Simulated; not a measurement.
**CsH: band edges against volume**

How does the volume move the gap of CsH?

Calculated with an electronic-structure code; DFT PBEsol, scalar-relativistic, plane waves, PAW.

Report form: the programs' logs are mostly left out.

The database entry behind the starting cell differs from later determinations by our own check (0.1 to 0.3 % short, probably kX units), so it need not match the best structure at ambient conditions.

### Step 1. The structure

Symmetry: Fm-3m, No. 225, cubic system. Conventional cell: a = 6.376 Å, b = 6.376 Å, c = 6.376 Å, α = 90.00°, β = 90.00°, γ = 90.00°. Nearest to Cs lie 6 H at 3.19 Å. H has 6 Cs at 3.19 Å nearest. Farther neighbours are not listed.

### Step 2. Run at the given cell

The cell keeps its given size, so that the results do not carry the functional's error in volume. Symmetry or small forces leave the ions in place.

The input, input.yaml:

```yaml
crystal:
  lattice:
    - [0.0, 3.188, 3.188]
    - [3.188, 0.0, 3.188]
    - [3.188, 3.188, 0.0]
  atoms:
    - { symbol: Cs, position: [0.0, 0.0, 0.0] }
    - { symbol: H, position: [0.5, 0.5, 0.5] }
kpoints:
  mp_grid: { grid: [8, 8, 8] }
hamiltonian:
  xc: pbesol
scf:
  occupations: { method: gaussian, width: 0.02 }
output:
  forces: true
  stress: true
  eigenvalues: true
  populations: true
  write_density: true
  write_potential: true
  elf: true
  volumetric_format: npy
```

Command:

```console
> dft run input.yaml --threads 4 --pin off --max-ram 8192MiB --backend cpu --events-out ev --progress --plain --runs-dir out
```

Wall time 0.54 s (4 threads of Arm Neoverse V2, shared host); peak memory 0.32 GiB; 1.5 s of CPU time.

Numbers from this step:

- free energy: -5601.7935 eV
- pressure: -0.5232 GPa
- energy per atom: -2800.8968 eV
- volume per atom: 32.40 Å³
- VBM k: 0, 0, -0.5
- CBM k: 0, 0, -0.5
- gap on the ground-state mesh: 2.146 eV
- direct gap on the ground-state mesh: 2.146 eV

Valence density in the ac plane of the conventional cell at fractional y = 0.000, with atoms of Cs and H within 0.2 Å of it. It is the smooth field of the valence electrons, not physical close to the nuclei.

Ten even steps from '_' (0.0 e/Å³) to '@' (1.2 e/Å³), each cell a mean:
```
--####--______..++##--..____..++%%==
%%%%++::______....::..______..--##%%
**==::________________________..--++
....____________________________....
____________________________________
______________::----::..____________
..__________::++##%%**--..________..
--::______..==%%##**%%**::______..--
@@--..____..**%%--__**%%--______::##
##--..____..++%%==--####--______..++
::..______..--##%%%%%%++::______....
____________..--++**==::____________
______________........______________
____________________________________
--::..__________________________::--
%%**--..________....__________::++##
**%%**::______..----::______..==%%##
__**%%--______::##@@--..____..**%%--
```
Columns run along a (6.4 Å), rows up along c (6.4 Å), edges of the conventional cell, whose origin can differ from the input's. Atoms in or near the plane, at fractional coordinates: Cs at (0.00, 0.00), Cs at (0.50, 0.50), H at (0.50, 0.00), H at (0.00, 0.50).

Electrostatic potential energy in the ac plane of the conventional cell at fractional y = 0.000, with atoms of Cs and H within 0.2 Å of it. With pseudopotentials it is smooth inside the atoms' cores, unlike the true potential.

Ten even steps from '_' (-22 eV) to '@' (8 eV), each cell a mean:
```
..____++%%@@@@@@==..##@@@@@@##::__..
____::##%%@@@@@@@@@@@@@@@@@@%%==____
::--**%%@@@@@@@@@@@@@@@@@@@@%%##==::
####%%%%@@@@@@@@@@@@@@@@@@@@@@%%%%##
@@@@@@@@@@@@@@%%%%%%%%%%@@@@@@@@@@@@
@@@@@@@@@@%%%%##++++**##%%@@@@@@@@@@
@@@@@@@@@@%%**::____..==##%%@@@@@@@@
**@@@@@@@@##--________..**%%@@@@@@##
__**@@@@@@##::__....____++%%@@@@@@..
..##@@@@@@##::__....____++%%@@@@@@==
@@@@@@@@@@%%==________::##%%@@@@@@@@
@@@@@@@@@@%%##==::::--**%%@@@@@@@@@@
@@@@@@@@@@@@%%%%######%%%%@@@@@@@@@@
%%%%%%@@@@@@@@@@@@@@@@@@@@@@@@@@%%%%
++**##%%@@@@@@@@@@@@@@@@@@@@%%%%##++
__..==##%%@@@@@@@@@@@@@@@@@@%%**::__
____..**%%@@@@@@##**@@@@@@@@##--____
..____++%%@@@@@@..__**@@@@@@##::__..
```
Columns run along a (6.4 Å; values clipped at the 3rd and 97th percentile), rows up along c (6.4 Å), edges of the conventional cell, whose origin can differ from the input's. Atoms in or near the plane, at fractional coordinates: Cs at (0.00, 0.00), Cs at (0.50, 0.50), H at (0.50, 0.00), H at (0.00, 0.50).

ELF in the ac plane of the conventional cell at fractional y = 0.000, with atoms of Cs and H within 0.2 Å of it. It is the smooth field of the valence electrons, not physical close to the nuclei.

Ten even steps from '0' (0.01) to '9' (1.00), each cell a mean:
```
158721799999315872
688621699998204887
887400367764102688
553100011110000245
110000022321000001
332001467775200123
987203788888510489
998315885468721699
999315861048731799
999315872158721799
998204887688621699
764102688887400367
110000245553100011
321000001110000022
775200123332001467
888510489987203788
468721699998315885
048731799999315861
```
Columns run along a (6.4 Å), rows up along c (6.4 Å), edges of the conventional cell, whose origin can differ from the input's. Atoms in or near the plane, at fractional coordinates: Cs at (0.00, 0.00), Cs at (0.50, 0.50), H at (0.50, 0.00), H at (0.00, 0.50).

### Step 3. Another volume, V/V0 1.06

The next volume of the series.

The cell differs from the one that the last finished run ended in (a 4.509 → 4.597 Å, b 4.509 → 4.597 Å, c 4.509 → 4.597 Å).

input.yaml, the sections that differ from step 2:

```yaml
crystal:
  lattice:
    - [0.0, 3.2505256779, 3.2505256779]
    - [3.2505256779, 0.0, 3.2505256779]
    - [3.2505256779, 3.2505256779, 0.0]
  atoms:
    - { symbol: Cs, position: [0.0, 0.0, 0.0] }
    - { symbol: H, position: [0.5, 0.5, 0.5] }
output:
  forces: true
  stress: true
  eigenvalues: true
# kpoints, hamiltonian, scf: as in step 2
```

Wall time 0.48 s (4 threads); peak memory 0.32 GiB.

Numbers from this step:

```
free energy                         : -5601.7755 eV
pressure                            : -0.9416 GPa
energy per atom                     : -2800.8878 eV
volume per atom                     : 34.34 Å³
gap on the ground-state mesh        : 2.214 eV
direct gap on the ground-state mesh : 2.214 eV
```

For the gap on the ground-state mesh, step 2 gave 2.15 eV; this run, with V/V0 1.06, gives 2.21 eV.

### Step 4. Bands over the whole zone, band mesh 12×12×12, V/V0 1.06

A mesh of 12×12×12 points at fixed density shows where the extrema lie and feeds the interpolation.

input.yaml, the sections that differ from step 3:

```yaml
kpoints:
  mp_grid: { grid: [8, 8, 8] }
  band_path:
    path:
      - [[0.0, 0.0, 0.0], [0.5, 0.0, 0.5], [0.625, 0.25, 0.625]]
      - [[0.375, 0.375, 0.75], [0.0, 0.0, 0.0], [0.5, 0.5, 0.5], [0.5, 0.25, 0.75], [0.5, 0.0, 0.5]]
    npoints: 8
scf:
  occupations: { method: gaussian, width: 0.01 }
  n_extra_bands: 8
output:
  eigenvalues: true
  boltztrap: { nscf_kmesh: [12, 12, 12] }
checkpoint:
  read: start.run
  write: ck
  compress: false
  write_wavefunctions: false
  write_every: 100000
# crystal, hamiltonian: as in step 3
```

Elapsed: 1.1 s, on 4 threads; peak memory 0.31 GiB; 3.7 s of CPU time.

Electronic bands along the path, in eV, zero at the Fermi level of the run; v1 is the highest filled band, c1 the lowest empty one:

| point | v1 | c1 | c2 | c3 | c4 |
| --- | --- | --- | --- | --- | --- |
| Γ | -2.76 | 4.03 | 4.03 | 4.03 | 4.50 |
| halfway | -2.04 | 2.77 | 3.04 | 4.78 | 4.78 |
| X | -2.13 | 2.06 | 4.18 | 6.59 | 6.71 |
| halfway | -2.02 | 2.17 | 3.96 | 5.71 | 5.79 |
| U | -1.77 | 2.28 | 3.52 | 4.97 | 5.35 |
| jump to K | -1.77 | 2.28 | 3.52 | 4.97 | 5.35 |
| halfway | -1.79 | 2.44 | 3.00 | 4.28 | 4.80 |
| Γ | -2.76 | 4.03 | 4.03 | 4.03 | 4.50 |
| halfway | -2.00 | 2.42 | 4.05 | 4.05 | 4.55 |
| L | -1.11 | 1.11 | 3.59 | 3.59 | 5.79 |
| halfway | -1.44 | 1.85 | 3.27 | 4.15 | 6.07 |
| W | -1.74 | 2.96 | 2.96 | 3.92 | 6.95 |
| halfway | -1.95 | 2.31 | 3.75 | 4.77 | 6.85 |
| X | -2.13 | 2.06 | 4.18 | 6.59 | 6.71 |

On this path the gap is direct, 2.21 eV, with the valence top at L and the conduction bottom at L.

### Step 5. Curvature at the band edges, V/V0 1.06

Central differences along 13 directions give the curvature at each extremum. Two step lengths are used, which the caption names.

input.yaml, the sections that differ from step 4:

```yaml
kpoints:
  mp_grid: { grid: [8, 8, 8] }
output:
  eigenvalues: true
  eigenstates:
    kpoints:
      - [0.0, 0.0, -0.5]
      - [0.0, 0.004138698, -0.495861302]
      - [0.004138698, 0.0, -0.495861302]
      - [0.004138698, 0.004138698, -0.5]
      - [0.002926501, 0.002926501, -0.494146997]
      - [-0.002926501, 0.002926501, -0.5]
      - [0.002926501, 0.005853003, -0.497073499]
      - [-0.002926501, 0.0, -0.497073499]
      [... 151 more points cut here ...]
# crystal, hamiltonian, scf, checkpoint: as in step 4
```

It took 1.4 s on 4 threads; peak memory 0.33 GiB.

Numbers from this step:

```
gap                             : 2.214 eV
least direct gap at the extrema : 2.214 eV
```

Principal masses from central differences at 0.008 and 0.03 1/Å; none where several bands meet, where no mass tensor could be fitted or where the gap at the point is too small for a parabola. Band extrema:

| band | point | k1 | k2 | k3 | valleys in the zone | degeneracy | E - E_VBM (eV) | direct gap there (eV) | m1 (m_e) | m2 (m_e) | m3 (m_e) | DOS mass of one valley (m_e) | conductivity mass (m_e) | non-parabolicity (1/eV) |
| --- | --- | --- | --- | --- | --- | --- | --- | --- | --- | --- | --- | --- | --- | --- |
| conduction | L | 0 | 0 | -0.5 | 4 | 1 | 2.214 | 2.214 | 0.372 | 0.524 | 0.524 | 0.467 | 0.461 | - |
| conduction | X | 0 | -0.5 | -0.5 | 3 | 1 | 3.166 | 4.187 | 0.882 | 0.882 | 1.2 | 0.978 | 0.968 | - |
| valence | L | 0 | 0 | -0.5 | 4 | 1 | 0 | 2.214 | 0.482 | 0.997 | 0.997 | 0.783 | 0.735 | - |

Cartesian directions of the cell. Directional masses, by row:

| band | point | branch from the edge | offset from the edge (eV) | m along 100 (m_e) | m along 010 (m_e) | m along 001 (m_e) | m along 110 (m_e) | m along 101 (m_e) | m along 011 (m_e) | m along 111 (m_e) |
| --- | --- | --- | --- | --- | --- | --- | --- | --- | --- | --- |
| conduction | L | 1 | 0 | 0.461 | 0.461 | 0.461 | 0.412 | 0.524 | 0.524 | 0.501 |
| conduction | X | 1 | 0 | 1.2 | 0.88 | 0.88 | 1.02 | 1.02 | 0.883 | 0.969 |
| valence | L | 1 | 0 | 0.738 | 0.738 | 0.738 | 0.582 | 0.996 | 0.996 | 0.89 |

Band alignment, in eV, zero at the valence-band maximum:

|  | energy (eV) |
| --- | --- |
| conduction L | 2.21 |
| conduction X | 3.17 |
| valence L | 0.00 |

At V/V0 = 1.06 the gap is 2.21 eV, from L to L.

### Step 6. Another volume, V/V0 1.03

The cell differs from the one that the last finished run ended in (a 4.597 → 4.553 Å, b 4.597 → 4.553 Å, c 4.597 → 4.553 Å).

The input, input.yaml:

```yaml
crystal:
  lattice:
    - [0.0, 3.2195664094, 3.2195664094]
    - [3.2195664094, 0.0, 3.2195664094]
    - [3.2195664094, 3.2195664094, 0.0]
  atoms:
    - { symbol: Cs, position: [0.0, 0.0, 0.0] }
    - { symbol: H, position: [0.5, 0.5, 0.5] }
kpoints:
  mp_grid: { grid: [8, 8, 8] }
hamiltonian:
  xc: pbesol
scf:
  occupations: { method: gaussian, width: 0.02 }
output:
  forces: true
  stress: true
  eigenvalues: true
  write_density: true
  write_potential: true
  elf: true
  volumetric_format: npy
```

Wall time 0.54 s (4 threads); peak memory 0.32 GiB.

The run ends at a pressure of -0.75 GPa.

### Step 7. Bands over the whole zone, band mesh 14×14×14, V/V0 1.03

input.yaml, the sections that differ from step 6:

```yaml
kpoints:
  mp_grid: { grid: [8, 8, 8] }
  band_path:
    path:
      - [[0.0, 0.0, 0.0], [0.5, 0.0, 0.5], [0.625, 0.25, 0.625]]
      - [[0.375, 0.375, 0.75], [0.0, 0.0, 0.0], [0.5, 0.5, 0.5], [0.5, 0.25, 0.75], [0.5, 0.0, 0.5]]
    npoints: 8
scf:
  occupations: { method: gaussian, width: 0.01 }
  n_extra_bands: 8
output:
  eigenvalues: true
  boltztrap: { nscf_kmesh: [14, 14, 14] }
checkpoint:
  read: start.run
  write: ck
  compress: false
  write_wavefunctions: false
  write_every: 100000
# crystal, hamiltonian: as in step 6
```

Run time: 1.2 s. Hardware: 4 threads; peak memory 0.3 GiB; 3.9 s of CPU time.

The electronic bands at the labelled points (eV, zero at the Fermi level of the run; v1 is the highest filled band, c1 the lowest empty one):

| point | v1 | c1 | c2 | c3 | c4 |
| --- | --- | --- | --- | --- | --- |
| Γ | -2.81 | 4.05 | 4.05 | 4.05 | 4.62 |
| halfway | -2.07 | 2.75 | 3.08 | 4.83 | 4.83 |
| X | -2.19 | 2.02 | 4.29 | 6.74 | 6.82 |
| halfway | -2.08 | 2.14 | 4.06 | 5.82 | 5.88 |
| U | -1.81 | 2.28 | 3.59 | 5.02 | 5.43 |
| jump to K | -1.81 | 2.28 | 3.59 | 5.02 | 5.43 |
| halfway | -1.80 | 2.46 | 3.01 | 4.31 | 4.83 |
| Γ | -2.81 | 4.05 | 4.05 | 4.05 | 4.62 |
| halfway | -2.01 | 2.43 | 4.07 | 4.07 | 4.62 |
| L | -1.09 | 1.09 | 3.60 | 3.60 | 5.88 |
| halfway | -1.46 | 1.85 | 3.30 | 4.18 | 6.15 |
| W | -1.77 | 2.98 | 2.98 | 3.96 | 7.09 |
| halfway | -1.99 | 2.29 | 3.84 | 4.84 | 6.99 |
| X | -2.19 | 2.02 | 4.29 | 6.74 | 6.82 |

The path shows a direct gap of 2.18 eV (valence top at L, conduction bottom at L).

### Step 8. Effective masses, V/V0 1.03

input.yaml, the sections that differ from step 7:

```yaml
kpoints:
  mp_grid: { grid: [8, 8, 8] }
output:
  eigenvalues: true
  eigenstates:
    kpoints:
      - [0.0, 0.0, -0.5]
      - [0.0, 0.004099279, -0.495900721]
      - [0.004099279, 0.0, -0.495900721]
      - [0.004099279, 0.004099279, -0.5]
      - [0.002898628, 0.002898628, -0.494202744]
      - [-0.002898628, 0.002898628, -0.5]
      - [0.002898628, 0.005797256, -0.497101372]
      - [-0.002898628, 0.0, -0.497101372]
      [... 151 more points cut here ...]
# crystal, hamiltonian, scf, checkpoint: as in step 7
```

Wall time 1.2 s (4 threads); peak memory 0.32 GiB.

Principal masses from central differences at 0.008 and 0.03 1/Å; none where several bands meet, where no mass tensor could be fitted or where the gap at the point is too small for a parabola. Band extrema:

| band | point | k1 | k2 | k3 | valleys in the zone | degeneracy | E - E_VBM (eV) | direct gap there (eV) | m1 (m_e) | m2 (m_e) | m3 (m_e) | DOS mass of one valley (m_e) | conductivity mass (m_e) | non-parabolicity (1/eV) |
| --- | --- | --- | --- | --- | --- | --- | --- | --- | --- | --- | --- | --- | --- | --- |
| conduction | L | 0 | 0 | -0.5 | 4 | 1 | 2.183 | 2.183 | 0.37 | 0.515 | 0.515 | 0.461 | 0.455 | - |
| conduction | X | 0 | -0.5 | -0.5 | 3 | 1 | 3.115 | 4.21 | 0.84 | 0.84 | 1.2 | 0.946 | 0.933 | - |
| valence | L | 0 | 0 | -0.5 | 4 | 1 | 0 | 2.183 | 0.475 | 0.932 | 0.932 | 0.744 | 0.706 | - |

At V/V0 = 1.03 the gap is 2.18 eV, from L to L, against 2.21 eV (L to L) at 1.06.

### Step 9. Another volume, V/V0 0.97

The cell differs from the one that the last finished run ended in (a 4.553 → 4.463 Å, b 4.553 → 4.463 Å, c 4.553 → 4.463 Å).

The input, input.yaml:

```yaml
crystal:
  lattice:
    - [0.0, 3.155795778, 3.155795778]
    - [3.155795778, 0.0, 3.155795778]
    - [3.155795778, 3.155795778, 0.0]
  atoms:
    - { symbol: Cs, position: [0.0, 0.0, 0.0] }
    - { symbol: H, position: [0.5, 0.5, 0.5] }
kpoints:
  mp_grid: { grid: [8, 8, 8] }
hamiltonian:
  xc: pbesol
scf:
  occupations: { method: gaussian, width: 0.02 }
output:
  forces: true
  stress: true
  eigenvalues: true
```

It took 0.44 s on 4 threads; peak memory 0.31 GiB.

The run ends at a pressure of -0.26 GPa.

### Step 10. Band mesh and path, band mesh 14×14×14, V/V0 0.97

input.yaml, the sections that differ from step 9:

```yaml
kpoints:
  mp_grid: { grid: [8, 8, 8] }
  band_path:
    path:
      - [[0.0, 0.0, 0.0], [0.5, 0.0, 0.5], [0.625, 0.25, 0.625]]
      - [[0.375, 0.375, 0.75], [0.0, 0.0, 0.0], [0.5, 0.5, 0.5], [0.5, 0.25, 0.75], [0.5, 0.0, 0.5]]
    npoints: 8
scf:
  occupations: { method: gaussian, width: 0.01 }
  n_extra_bands: 8
output:
  eigenvalues: true
  boltztrap: { nscf_kmesh: [14, 14, 14] }
checkpoint:
  read: start.run
  write: ck
  compress: false
  write_wavefunctions: false
  write_every: 100000
# crystal, hamiltonian: as in step 9
```

It took 1.1 s on 4 threads; peak memory 0.3 GiB; 3.7 s of CPU time.

### Step 11. Curvature at the band edges, V/V0 0.97

input.yaml, the sections that differ from step 10:

```yaml
kpoints:
  mp_grid: { grid: [8, 8, 8] }
output:
  eigenvalues: true
  eigenstates:
    kpoints:
      - [0.0, 0.0, -0.5]
      - [0.0, 0.004018084, -0.495981916]
      - [0.004018084, 0.0, -0.495981916]
      - [0.004018084, 0.004018084, -0.5]
      - [0.002841214, 0.002841214, -0.494317571]
      - [-0.002841214, 0.002841214, -0.5]
      - [0.002841214, 0.005682429, -0.497158786]
      - [-0.002841214, 0.0, -0.497158786]
      [... 151 more points cut here ...]
# crystal, hamiltonian, scf, checkpoint: as in step 10
```

Run time: 1.2 s. Hardware: 4 threads; peak memory 0.32 GiB; 4.1 s of CPU time.

Principal masses from central differences at 0.008 and 0.03 1/Å; none where several bands meet, where no mass tensor could be fitted or where the gap at the point is too small for a parabola. Band extrema:

| band | point | k1 | k2 | k3 | valleys in the zone | degeneracy | E - E_VBM (eV) | direct gap there (eV) | m1 (m_e) | m2 (m_e) | m3 (m_e) | DOS mass of one valley (m_e) | conductivity mass (m_e) | non-parabolicity (1/eV) |
| --- | --- | --- | --- | --- | --- | --- | --- | --- | --- | --- | --- | --- | --- | --- |
| conduction | L | 0 | 0 | -0.5 | 4 | 1 | 2.106 | 2.106 | 0.364 | 0.498 | 0.498 | 0.448 | 0.443 | - |
| conduction | X | 0 | -0.5 | -0.5 | 3 | 1 | 2.994 | 4.257 | 0.763 | 0.763 | 1.19 | 0.886 | 0.867 | - |
| valence | L | 0 | 0 | -0.5 | 4 | 1 | 0 | 2.106 | 0.461 | 0.814 | 0.814 | 0.674 | 0.649 | - |

At V/V0 = 0.97 the gap is 2.11 eV, from L to L, against 2.18 eV (L to L) at 1.03.

### Step 12. Another volume, V/V0 0.94

The cell differs from the one that the last finished run ended in (a 4.463 → 4.416 Å, b 4.463 → 4.416 Å, c 4.463 → 4.416 Å).

The input, input.yaml:

```yaml
crystal:
  lattice:
    - [0.0, 3.1229205146, 3.1229205146]
    - [3.1229205146, 0.0, 3.1229205146]
    - [3.1229205146, 3.1229205146, 0.0]
  atoms:
    - { symbol: Cs, position: [0.0, 0.0, 0.0] }
    - { symbol: H, position: [0.5, 0.5, 0.5] }
kpoints:
  mp_grid: { grid: [8, 8, 8] }
hamiltonian:
  xc: pbesol
scf:
  occupations: { method: gaussian, width: 0.02 }
output:
  forces: true
  stress: true
  eigenvalues: true
```

Wall time 0.44 s (4 threads); peak memory 0.31 GiB.

The run ends at a pressure of 0.04 GPa.

### Step 13. Band mesh and path, band mesh 14×14×14, V/V0 0.94

input.yaml, the sections that differ from step 12:

```yaml
kpoints:
  mp_grid: { grid: [8, 8, 8] }
  band_path:
    path:
      - [[0.0, 0.0, 0.0], [0.5, 0.0, 0.5], [0.625, 0.25, 0.625]]
      - [[0.375, 0.375, 0.75], [0.0, 0.0, 0.0], [0.5, 0.5, 0.5], [0.5, 0.25, 0.75], [0.5, 0.0, 0.5]]
    npoints: 8
scf:
  occupations: { method: gaussian, width: 0.01 }
  n_extra_bands: 8
output:
  eigenvalues: true
  boltztrap: { nscf_kmesh: [14, 14, 14] }
checkpoint:
  read: start.run
  write: ck
  compress: false
  write_wavefunctions: false
  write_every: 100000
# crystal, hamiltonian: as in step 12
```

The job ended after 1.1 s (4 threads; peak memory 0.3 GiB; 3.7 s of CPU time).

(Part 1 of 2 ends here.)

[Launcher and loader lines and one remark on files are left out of these logs.]

[Logs are printed without paths, hosts, clocks, repeated set-up lines and the standing remarks that a program may print on its own settings, such as how far it seeks lower states.]

[Hosts, paths, dates, database ids (printed as entryN), source tags and the programs' standing remarks are cut or masked in the printed files.]
